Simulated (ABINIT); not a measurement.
# Quasiparticle gap of MgS (Niningerite) in ABINIT, part 2 of 3

How does a plane-wave GW calculation on MgS (Niningerite) run from the first input to the gap?

ABINIT 10.8.3.22 (patched build); LDA and many-body steps on it, plane waves. Known limits of the many-body steps: not at the basis limit; coarse k mesh.

So far. Step 2 (Ground state): The gap is indirect, with the least direct gap 0.92 eV higher.

**3. Bands along the symmetry lines**

Level of this step: DFT, LDA, plane waves, norm-conserving pseudopotentials (ABINIT).

Levels along a band path, at the cheap level, show where the edges lie and whether the meshes to come will hold them.

run.abi

```
acell 3*1.0 Angstrom
rprim 
  0.000000000000 2.601650000000 2.601650000000
  2.601650000000 0.000000000000 2.601650000000
  2.601650000000 2.601650000000 0.000000000000
ntypat 2
znucl 12 16
natom 2
typat 1 2
xred 
  0.000000000000 0.000000000000 0.000000000000
  0.500000000000 0.500000000000 0.500000000000
pp_dirpath "pseudos"
pseudos "Mg.upf, S.upf"
ecut 38
iscf -2
irdden 1
kptopt 0
nkpt 50
kpt 
  0.00000000 0.00000000 0.00000000
  0.06250000 0.00000000 0.06250000
  0.12500000 0.00000000 0.12500000
  0.18750000 0.00000000 0.18750000
  0.25000000 0.00000000 0.25000000
  0.31250000 0.00000000 0.31250000
  0.37500000 0.00000000 0.37500000
  0.43750000 0.00000000 0.43750000
  0.50000000 0.00000000 0.50000000
  0.51562500 0.03125000 0.51562500
  0.53125000 0.06250000 0.53125000
  0.54687500 0.09375000 0.54687500
  0.56250000 0.12500000 0.56250000
  0.57812500 0.15625000 0.57812500
  0.59375000 0.18750000 0.59375000
  0.60937500 0.21875000 0.60937500
  0.62500000 0.25000000 0.62500000
  0.37500000 0.37500000 0.75000000
  0.32812500 0.32812500 0.65625000
  0.28125000 0.28125000 0.56250000
  0.23437500 0.23437500 0.46875000
  0.18750000 0.18750000 0.37500000
  0.14062500 0.14062500 0.28125000
  0.09375000 0.09375000 0.18750000
  0.04687500 0.04687500 0.09375000
  0.00000000 0.00000000 0.00000000
  0.06250000 0.06250000 0.06250000
  0.12500000 0.12500000 0.12500000
  0.18750000 0.18750000 0.18750000
  0.25000000 0.25000000 0.25000000
  0.31250000 0.31250000 0.31250000
  0.37500000 0.37500000 0.37500000
  0.43750000 0.43750000 0.43750000
  0.50000000 0.50000000 0.50000000
  0.50000000 0.46875000 0.53125000
  0.50000000 0.43750000 0.56250000
  0.50000000 0.40625000 0.59375000
  0.50000000 0.37500000 0.62500000
  0.50000000 0.34375000 0.65625000
  0.50000000 0.31250000 0.68750000
  0.50000000 0.28125000 0.71875000
  0.50000000 0.25000000 0.75000000
  0.50000000 0.21875000 0.71875000
  0.50000000 0.18750000 0.68750000
  0.50000000 0.15625000 0.65625000
  0.50000000 0.12500000 0.62500000
  0.50000000 0.09375000 0.59375000
  0.50000000 0.06250000 0.56250000
  0.50000000 0.03125000 0.53125000
  0.50000000 0.00000000 0.50000000
istwfk *1
nband 15
nbdbuf 2
tolwfr 1e-08
nstep 40
prtwf 0
prtvol 0
indata_prefix "in"
outdata_prefix "out"
tmpdata_prefix "tmp"
```

On the command line:

```
abinit run.abi > log
```

Numbers of over 12 decimals in the logs are rounded to 6 here.

The program printed:

```text
.Version 10.8.3.22 of ABINIT. v10.8.2 released Aug 2026.

 Symmetries : space group Fm -3 m (#225); Bravais cF (face-center cubic)
[... echo of the input left out ...]
== DATASET  1 ==================================================================
-   mpi_nproc: 1, omp_nthreads: -1 (-1 if OMP is not activated)

--- !DatasetInfo
iteration_state: {dtset: 1, }
dimensions: {natom: 2, nkpt: 50, mband: 15, nsppol: 1, nspinor: 1, nspden: 1, mpw: 2698, }
cutoff_energies: {ecut:  38.0, pawecutdg:  -1.0, }
electrons: {nelect:   1.60000000E+01, charge:   0.00000000E+00, occopt:   1.00000000E+00, tsmear:   1.00000000E-02, }

 Real(R)+Recip(G) space primitive vectors, cartesian coordinates (Bohr,Bohr^-1):
 R(1)=  0.0000000  4.9164060  4.9164060  G(1)= -0.1017003  0.1017003  0.1017003
 R(2)=  4.9164060  0.0000000  4.9164060  G(2)=  0.1017003 -0.1017003  0.1017003
 R(3)=  4.9164060  4.9164060  0.0000000  G(3)=  0.1017003  0.1017003 -0.1017003
 Unit cell volume ucvol=  2.3766937E+02 bohr^3
 Angles (23,13,12)=  6.00000000E+01  6.00000000E+01  6.00000000E+01 degrees

 getcut: wavevector=  0.0000  0.0000  0.0000  ngfft=  40  40  40
         ecut(hartree)=     38.000   => boxcut(ratio)=   2.07320

--- Pseudopotential description ------------------------------------------------
- Mg Generated using ONCVPSP code by D. R. Hamann
- 12.00000  10.00000  180309                  znucl, zion, pspdat
12 -1012 1 -1 1510                            pspcod,pspxc,lmax,lloc,mmax
     nproj     2     2     0
  pspatm : epsatm=    9.23542517
         --- l  ekb(1:nproj) -->
             0    2.239033   -0.828749
             1   -6.545315   -2.523783
 pspatm: atomic psp has been read  and splines computed

- S Generated using ONCVPSP code by D. R. Hamann
- 16.00000   6.00000  180309                  znucl, zion, pspdat
12 -1012 2 -1 1132                            pspcod,pspxc,lmax,lloc,mmax
     nproj     2     2     2
  pspatm : epsatm=    8.64647033
         --- l  ekb(1:nproj) -->
             0    6.829465    0.577472
[...]
pspatm: atomic psp has been read  and splines computed

--------------------------------------------------------------------------------

================================================================================
 prteigrs : about to open file out_EIG
 Non-SCF case, kpt    1 (  0.00000  0.00000  0.00000), residuals and eigenvalues=
  7.21E-09  1.88E-09  2.51E-09  7.84E-09  5.38E-09  1.86E-09  3.23E-09  5.15E-09
  3.93E-09  1.90E-09  3.75E-09  7.07E-09  7.28E-09  5.56E-09  3.88E-04
 -2.5704E+00 -1.3727E+00 -1.3727E+00 -1.3727E+00 -3.1333E-01  1.5155E-01
  1.5155E-01  1.5155E-01  2.7930E-01  4.3940E-01  4.3940E-01  4.3940E-01
[...]
Non-SCF case, kpt    2 (  0.06250  0.00000  0.06250), residuals and eigenvalues=
  5.89E-09  2.17E-09  2.45E-09  8.63E-09  7.08E-09  7.61E-09  1.20E-09  5.42E-09
[...]
4.46E-09  2.57E-09  1.43E-09  2.25E-09  6.78E-09  6.00E-09  4.86E-09  8.67E-09
  8.64E-09  8.96E-09  3.88E-09  5.94E-09  3.02E-09  8.15E-08  3.96E-04
[...]
Non-SCF case, kpt   49 (  0.50000  0.03125  0.53125), residuals and eigenvalues=
[...]
Non-SCF case, kpt   50 (  0.50000  0.00000  0.50000), residuals and eigenvalues=
[...]
-2.5704E+00 -1.3729E+00 -1.3728E+00 -1.3728E+00 -2.5066E-01 -4.2354E-03
  8.9008E-02  8.9008E-02  2.4559E-01  3.0838E-01  5.8472E-01  6.1631E-01
[...]
--- !ResultsGS
iteration_state: {dtset: 1, }
comment   : Summary of ground state results
lattice_vectors:
- [  0.0000000,   4.9164060,   4.9164060, ]
- [  4.9164060,   0.0000000,   4.9164060, ]
- [  4.9164060,   4.9164060,   0.0000000, ]
lattice_lengths: [   6.95285,    6.95285,    6.95285, ]
lattice_angles: [ 60.000,  60.000,  60.000, ] # degrees, (23, 13, 12)
lattice_volume:   2.3766937E+02
convergence: {deltae:  0.000E+00, res2:  0.000E+00, residm:  9.977E-09, diffor:  0.000E+00, }
etotal    :  -7.04486377E+01
entropy   :   0.00000000E+00
fermie    :   1.51554438E-01
cartesian_stress_tensor: null
pressure_GPa: null
xred      :
- [  0.0000E+00,   0.0000E+00,   0.0000E+00, Mg]
- [  5.0000E-01,   5.0000E-01,   5.0000E-01,  S]
cartesian_forces: null
force_length_stats: {min: null, max: null, mean: null, }

 Integrated electronic density in atomic spheres:
 ------------------------------------------------
 Atom  Sphere_radius  Integrated_density
[...]
================================================================================

 ----iterations are completed or convergence reached----

 Mean square residual over all n,k,spin=   44.927E-10; max=  99.770E-10
 reduced coordinates (array xred) for    2 atoms
       0.000000000000      0.000000000000      0.000000000000
       0.500000000000      0.500000000000      0.500000000000

 cartesian coordinates (angstrom) at end:
    1      0.000000     0.000000     0.000000
    2      2.601650     2.601650     2.601650
 length scales=  1.889726125908  1.889726125908  1.889726125908 bohr
              =  1.000000000000  1.000000000000  1.000000000000 angstroms
 prteigrs : about to open file out_EIG
 Eigenvalues (hartree) for nkpt=  50  k points:
 kpt#   1, nband= 15, wtk=  1.00000, kpt=  0.0000  0.0000  0.0000 (reduced coord)
[...]
kpt#   2, nband= 15, wtk=  1.00000, kpt=  0.0625  0.0000  0.0625 (reduced coord)
[...]
kpt#   3, nband= 15, wtk=  1.00000, kpt=  0.1250  0.0000  0.1250 (reduced coord)
[...]
kpt#  49, nband= 15, wtk=  1.00000, kpt=  0.5000  0.0313  0.5313 (reduced coord)
  -2.57040   -1.37292   -1.37279   -1.37279   -0.25059   -0.00365    0.08742    0.08776
   0.24837    0.31120    0.58124    0.59714    0.63378    0.65013    0.72221
 kpt#  50, nband= 15, wtk=  1.00000, kpt=  0.5000  0.0000  0.5000 (reduced coord)
  -2.57040   -1.37292   -1.37280   -1.37280   -0.25066   -0.00424    0.08901    0.08901
   0.24559    0.30838    0.58472    0.61631    0.63321    0.63321    0.72230

== END DATASET(S) ==============================================================
================================================================================

 -outvars: echo values of variables after computation  --------
            nband          15
             nkpt          50
          spgroup         225
 [... the other variables as echoed above ...]

 Calculation completed.
```

This step gave:

```yaml
gap: 2.559 eV
k_of_the_valence_top: 0, 0, 0
k_of_the_conduction_bottom: 0.5, 0, 0.5
least_direct_gap: 3.476 eV
```

The gap is 2.559 eV, as in the run before at this level.

Electronic bands along the path, in eV, zero at the top of the highest filled band; v1 is the highest filled band, c1 the lowest empty one:

| point | v4 | v3 | v2 | v1 | c1 | c2 | c3 | c4 |
| --- | --- | --- | --- | --- | --- | --- | --- | --- |
| Γ | -12.65 | 0.00 | 0.00 | 0.00 | 3.48 | 7.83 | 7.83 | 7.83 |
| halfway | -11.90 | -2.59 | -0.98 | -0.98 | 4.80 | 5.50 | 8.02 | 10.02 |
| X | -10.94 | -4.24 | -1.70 | -1.70 | 2.56 | 4.27 | 11.79 | 12.65 |
| halfway | -10.93 | -4.11 | -2.28 | -1.62 | 3.01 | 4.91 | 11.02 | 11.15 |
| U | -10.94 | -3.74 | -3.24 | -1.37 | 3.71 | 6.57 | 9.51 | 9.92 |
| jump to K | -10.94 | -3.74 | -3.24 | -1.37 | 3.71 | 6.57 | 9.51 | 9.92 |
| halfway | -11.83 | -3.09 | -1.51 | -0.30 | 6.00 | 7.10 | 7.18 | 7.72 |
| Γ | -12.65 | 0.00 | 0.00 | 0.00 | 3.48 | 7.83 | 7.83 | 7.83 |
| halfway | -12.08 | -2.86 | -0.32 | -0.32 | 4.77 | 7.66 | 7.66 | 8.13 |
| L | -11.31 | -4.90 | -0.59 | -0.59 | 4.37 | 6.73 | 6.73 | 9.85 |
| halfway | -11.12 | -4.37 | -2.16 | -1.16 | 5.39 | 5.94 | 8.24 | 9.26 |
| W | -10.90 | -3.27 | -3.27 | -2.41 | 5.08 | 7.83 | 7.83 | 7.85 |
| halfway | -10.92 | -3.99 | -2.28 | -2.10 | 3.60 | 5.37 | 9.89 | 10.47 |
| X | -10.94 | -4.24 | -1.70 | -1.70 | 2.56 | 4.27 | 11.79 | 12.65 |

The electronic bands as a text plot (rows in eV, shown from -8.0 to 8.5 only):

```
    8.1 |++++ ++            ++   ++++++++++++         + ++++
    7.5 | +  +             +++++++++++  +++++++      +   + +
    6.8 |  ++             +     +++            ++++++   +   +
    6.1 |    +           +      +                   + ++
    5.4 |    +++        +     ++ ++                  ++++++  +
    4.7 |  ++ +++++   ++    ++     ++      ++++++ +++      ++ ++
    4.0 | +     ++ +++    ++         +  +++      +              +
    3.3 |+        +    +++            ++                     ++
    2.7 |          ++++                                        ++
    2.0 |
    1.3 |
    0.6 |
   -0.1 |****                   ***************
   -0.8 |  *****           ***** **      **    *******
   -1.5 |       ***********     *  **               ****        *
   -2.2 |    *        **      ** **        *          * ********
   -2.8 |     **        **  **  *           *          **  **
   -3.5 |       ***      *******             **         *****
   -4.2 |          ******                      *      **     ****
   -4.9 |                                       ******
   -5.6 |
   -6.3 |
   -7.0 |
   -7.7 |
         Γ           X  U|K            Γ         L        W     X
```

**4. Empty states on the mesh, 4×4×4 mesh, 43 bands**

The sums over transitions need many empty states on a uniform mesh; this step solves for them.

run.abi

```
acell 3*1.0 Angstrom
rprim 
  0.000000000000 2.601650000000 2.601650000000
  2.601650000000 0.000000000000 2.601650000000
  2.601650000000 2.601650000000 0.000000000000
ntypat 2
znucl 12 16
natom 2
typat 1 2
xred 
  0.000000000000 0.000000000000 0.000000000000
  0.500000000000 0.500000000000 0.500000000000
pp_dirpath "pseudos"
pseudos "Mg.upf, S.upf"
ecut 38
ngkpt 4 4 4
nshiftk 1
shiftk 0 0 0
kptopt 1
chksymbreak 0
iscf -2
irdden 1
istwfk *1
nband 43
nbdbuf 4
tolwfr 1e-09
nstep 60
prtvol 0
indata_prefix "in"
outdata_prefix "out"
tmpdata_prefix "tmp"
```

On the command line:

```
abinit run.abi > log
```

The program printed:

```text
.Version 10.8.3.22 of ABINIT. v10.8.2 released Aug 2026.

 Symmetries : space group Fm -3 m (#225); Bravais cF (face-center cubic)
[... echo of the input left out ...]
== DATASET  1 ==================================================================
-   mpi_nproc: 1, omp_nthreads: -1 (-1 if OMP is not activated)

--- !DatasetInfo
iteration_state: {dtset: 1, }
dimensions: {natom: 2, nkpt: 8, mband: 43, nsppol: 1, nspinor: 1, nspden: 1, mpw: 2698, }
cutoff_energies: {ecut:  38.0, pawecutdg:  -1.0, }
electrons: {nelect:   1.60000000E+01, charge:   0.00000000E+00, occopt:   1.00000000E+00, tsmear:   1.00000000E-02, }

 Real(R)+Recip(G) space primitive vectors, cartesian coordinates (Bohr,Bohr^-1):
 R(1)=  0.0000000  4.9164060  4.9164060  G(1)= -0.1017003  0.1017003  0.1017003
 R(2)=  4.9164060  0.0000000  4.9164060  G(2)=  0.1017003 -0.1017003  0.1017003
 R(3)=  4.9164060  4.9164060  0.0000000  G(3)=  0.1017003  0.1017003 -0.1017003
 Unit cell volume ucvol=  2.3766937E+02 bohr^3
 Angles (23,13,12)=  6.00000000E+01  6.00000000E+01  6.00000000E+01 degrees

 getcut: wavevector=  0.0000  0.0000  0.0000  ngfft=  40  40  40
         ecut(hartree)=     38.000   => boxcut(ratio)=   2.07320

--- Pseudopotential description ------------------------------------------------
- Mg Generated using ONCVPSP code by D. R. Hamann
- 12.00000  10.00000  180309                  znucl, zion, pspdat
12 -1012 1 -1 1510                            pspcod,pspxc,lmax,lloc,mmax
     nproj     2     2     0
  pspatm : epsatm=    9.23542517
         --- l  ekb(1:nproj) -->
             0    2.239033   -0.828749
             1   -6.545315   -2.523783
 pspatm: atomic psp has been read  and splines computed

- S Generated using ONCVPSP code by D. R. Hamann
- 16.00000   6.00000  180309                  znucl, zion, pspdat
12 -1012 2 -1 1132                            pspcod,pspxc,lmax,lloc,mmax
     nproj     2     2     2
  pspatm : epsatm=    8.64647033
         --- l  ekb(1:nproj) -->
             0    6.829465    0.577472
[...]
pspatm: atomic psp has been read  and splines computed

--------------------------------------------------------------------------------

================================================================================
 prteigrs : about to open file out_EIG
 Non-SCF case, kpt    1 (  0.00000  0.00000  0.00000), residuals and eigenvalues=
  5.31E-10  2.28E-10  6.10E-11  2.84E-10  5.47E-10  6.93E-11  1.71E-10  8.06E-10
  6.32E-11  3.92E-11  5.88E-10  8.92E-10  7.19E-11  4.52E-10  8.19E-10  1.55E-10
  2.51E-10  6.28E-10  6.93E-11  1.23E-10  2.17E-10  4.03E-10  3.22E-10  9.08E-10
[...]
-2.5704E+00 -1.3727E+00 -1.3727E+00 -1.3727E+00 -3.1333E-01  1.5155E-01
  1.5155E-01  1.5155E-01  2.7930E-01  4.3940E-01  4.3940E-01  4.3940E-01
  5.2736E-01  5.2736E-01  6.0606E-01  6.2675E-01  6.2675E-01  6.2675E-01
  9.1760E-01  1.0937E+00  1.0937E+00  1.0937E+00  1.2726E+00  1.2726E+00
  1.2808E+00  1.2808E+00  1.2808E+00  1.4289E+00  1.4289E+00  1.4289E+00
  1.4825E+00  1.4825E+00  1.6678E+00  1.6678E+00  1.6678E+00  1.7305E+00
  1.8818E+00  1.8818E+00  1.8818E+00  2.0013E+00  2.0023E+00  2.0047E+00
  2.0118E+00
 prteigrs : prtvol=0 or 1, do not print more k-points.

--- !ResultsGS
iteration_state: {dtset: 1, }
comment   : Summary of ground state results
lattice_vectors:
- [  0.0000000,   4.9164060,   4.9164060, ]
- [  4.9164060,   0.0000000,   4.9164060, ]
- [  4.9164060,   4.9164060,   0.0000000, ]
lattice_lengths: [   6.95285,    6.95285,    6.95285, ]
lattice_angles: [ 60.000,  60.000,  60.000, ] # degrees, (23, 13, 12)
lattice_volume:   2.3766937E+02
convergence: {deltae:  0.000E+00, res2:  0.000E+00, residm:  9.987E-10, diffor:  0.000E+00, }
etotal    :  -7.04486377E+01
entropy   :   0.00000000E+00
fermie    :   1.51554438E-01
cartesian_stress_tensor: null
pressure_GPa: null
xred      :
- [  0.0000E+00,   0.0000E+00,   0.0000E+00, Mg]
- [  5.0000E-01,   5.0000E-01,   5.0000E-01,  S]
cartesian_forces: null
force_length_stats: {min: null, max: null, mean: null, }

 Integrated electronic density in atomic spheres:
 ------------------------------------------------
 Atom  Sphere_radius  Integrated_density
[...]
================================================================================

 ----iterations are completed or convergence reached----

 Mean square residual over all n,k,spin=   39.407E-11; max=  99.872E-11
 reduced coordinates (array xred) for    2 atoms
[...]
0.500000000000      0.500000000000      0.500000000000

 cartesian coordinates (angstrom) at end:
    1      0.000000     0.000000     0.000000
    2      2.601650     2.601650     2.601650
 length scales=  1.889726125908  1.889726125908  1.889726125908 bohr
              =  1.000000000000  1.000000000000  1.000000000000 angstroms
 prteigrs : about to open file out_EIG
 Eigenvalues (hartree) for nkpt=   8  k points:
 kpt#   1, nband= 43, wtk=  0.01563, kpt=  0.0000  0.0000  0.0000 (reduced coord)
[...]
1.28077    1.28077    1.28077    1.42894    1.42894    1.42894    1.48253    1.48253
   1.66779    1.66779    1.66779    1.73049    1.88175    1.88175    1.88175    2.00131
   2.00227    2.00471    2.01180
 prteigrs : prtvol=0 or 1, do not print more k-points.

== END DATASET(S) ==============================================================
================================================================================

 -outvars: echo values of variables after computation  --------
            nband          43
             nkpt           8
          spgroup         225
 [... the other variables as echoed above ...]

 Calculation completed.
```

Numbers from this step:

```yaml
gap: 2.559 eV
k_of_the_valence_top: 0, 0, 0
k_of_the_conduction_bottom: 0.5, 0.5, 0
least_direct_gap: 3.476 eV
k_points_computed: 8
lowest_point_of_the_top_converged_band_above_the_valence_top: 44.17 eV
```

On this mesh the gap is 2.559 eV.

**5. Screening, 4×4×4 mesh, 39 bands, screening to 119.7 eV**

The RPA dielectric matrix is built and inverted for each q.

This step: RPA screening on LDA, plane waves, norm-conserving pseudopotentials.

run.abi, as its differences from that of step 4:

```diff
@@ -20,10 +20,11 @@
 chksymbreak 0
-iscf -2
-irdden 1
 istwfk *1
-nband 43
-nbdbuf 4
-tolwfr 1e-09
-nstep 60
-prtvol 0
+occopt 1
+irdwfk 1
+optdriver 3
+nband 39
+ecuteps 4.4
+inclvkb 2
+awtr 1
+symchi 1
 indata_prefix "in"
```

On the command line:

```
abinit run.abi > log
```

The program printed:

```text
.Version 10.8.3.22 of ABINIT. v10.8.2 released Aug 2026.

 Symmetries : space group Fm -3 m (#225); Bravais cF (face-center cubic)
[... echo of the input left out ...]
== DATASET  1 ==================================================================
-   mpi_nproc: 1, omp_nthreads: -1 (-1 if OMP is not activated)

--- !DatasetInfo
iteration_state: {dtset: 1, }
dimensions: {natom: 2, nkpt: 8, mband: 39, nsppol: 1, nspinor: 1, nspden: 1, mpw: 2698, }
cutoff_energies: {ecut:  38.0, pawecutdg:  -1.0, }
electrons: {nelect:   1.60000000E+01, charge:   0.00000000E+00, occopt:   1.00000000E+00, tsmear:   1.00000000E-02, }

 SCREENING: Calculation of the susceptibility and dielectric matrices

 Based on a program developped by R.W. Godby, V. Olevano, G. Onida, and L. Reining.
 Incorporated in ABINIT by V. Olevano, G.-M. Rignanese, and M. Torrent.
.Using double precision arithmetic ; gwpc =  8

[... cell and pseudopotentials left out ...]
--------------------------------------------------------------------------------

 ==== K-mesh for the wavefunctions ====
 Number of points in the irreducible wedge :     8
[... list of points left out ...]
 Together with 48 symmetry operations and time-reversal symmetry
 yields    64 points in the full Brillouin Zone.

 ==== Q-mesh for the screening function ====
 Number of points in the irreducible wedge :     8
[... list of points left out ...]
 Together with 48 symmetry operations and time-reversal symmetry
 yields    64 points in the full Brillouin Zone.

 setmesh: FFT mesh size selected  =    25x   25x   25
          total number of points  =        15625

 vcoul_init : cutoff-mode = AUXILIARY_FUNCTION
 q-points for optical limit:   1
     1)      0.000010    0.000020    0.000030

- screening: taking advantage of time-reversal symmetry
- Maximum band index for partially occupied states nbvw = 8
- Remaining bands to be divided among processors   nbcw = 31
- Number of bands treated by each node ~31

 Number of electrons calculated from density =   16.0000; Expected =   16.0000
 average of density, n =  0.067320
 r_s =    1.5249
 omega_plasma =   25.0282 [eV]

 calculating chi0 at frequencies [eV] :
  1    0.000000E+00    0.000000E+00
  2    0.000000E+00    2.502816E+01

--------------------------------------------------------------------------------
  q-point number  1        q = ( 0.000000, 0.000000, 0.000000) [r.l.u.]
--------------------------------------------------------------------------------
[... chi0 elements left out ...]
 For q-point:  0.000010 0.000020 0.000030
  dielectric constant =   6.5139
  dielectric constant without local fields =   7.5117

  Average fulfillment of the sum rule on Im[epsilon] for q-point    1 :     40.64  [%]
[... wings left out ...]
  q-point number  2        q = ( 0.250000, 0.000000, 0.000000) [r.l.u.]
--------------------------------------------------------------------------------
[... chi0 elements left out ...]
  Average fulfillment of the sum rule on Im[epsilon] for q-point    2 :     52.46  [%]

 [... 6 further q-points ...]
```

This step gave:

- ε∞ with local fields, on this mesh, along the program's q direction: 6.514
- the same without local fields: 7.512
- plasma frequency: 25.03 eV
- plane waves in the screening matrix: 113

Local fields lower ε∞ by 13 %. On a Γ-centred mesh this coarse the value itself is usually too large, while a short band sum pulls it down.

(Continued in part 3 of 3.)

[Paths, hosts, dates, memory and timing lines, banners, echoed tables and standing remarks are left out of the program output.]

[Logs are printed without paths, hosts, clocks, repeated set-up lines and the standing remarks that a program may print on its own settings, such as how far it seeks lower states.]

[Runs of the session that timed out or met a known fault of the program may be left out.]

[Hosts, paths, dates, database ids (printed as entryN), source tags and the programs' standing remarks are cut or masked in the printed files.]

[G0W0 gaps are taken among the corrected bands and points alone; a level outside them can change the order at an edge.]

[Where the unnamed code stands beside ABINIT at settings called matched, ABINIT's density can come from a denser mesh and the files from another edition; pairs whose starting gaps differed by over 0.03 eV were left out, so agreement reads better than it is.]
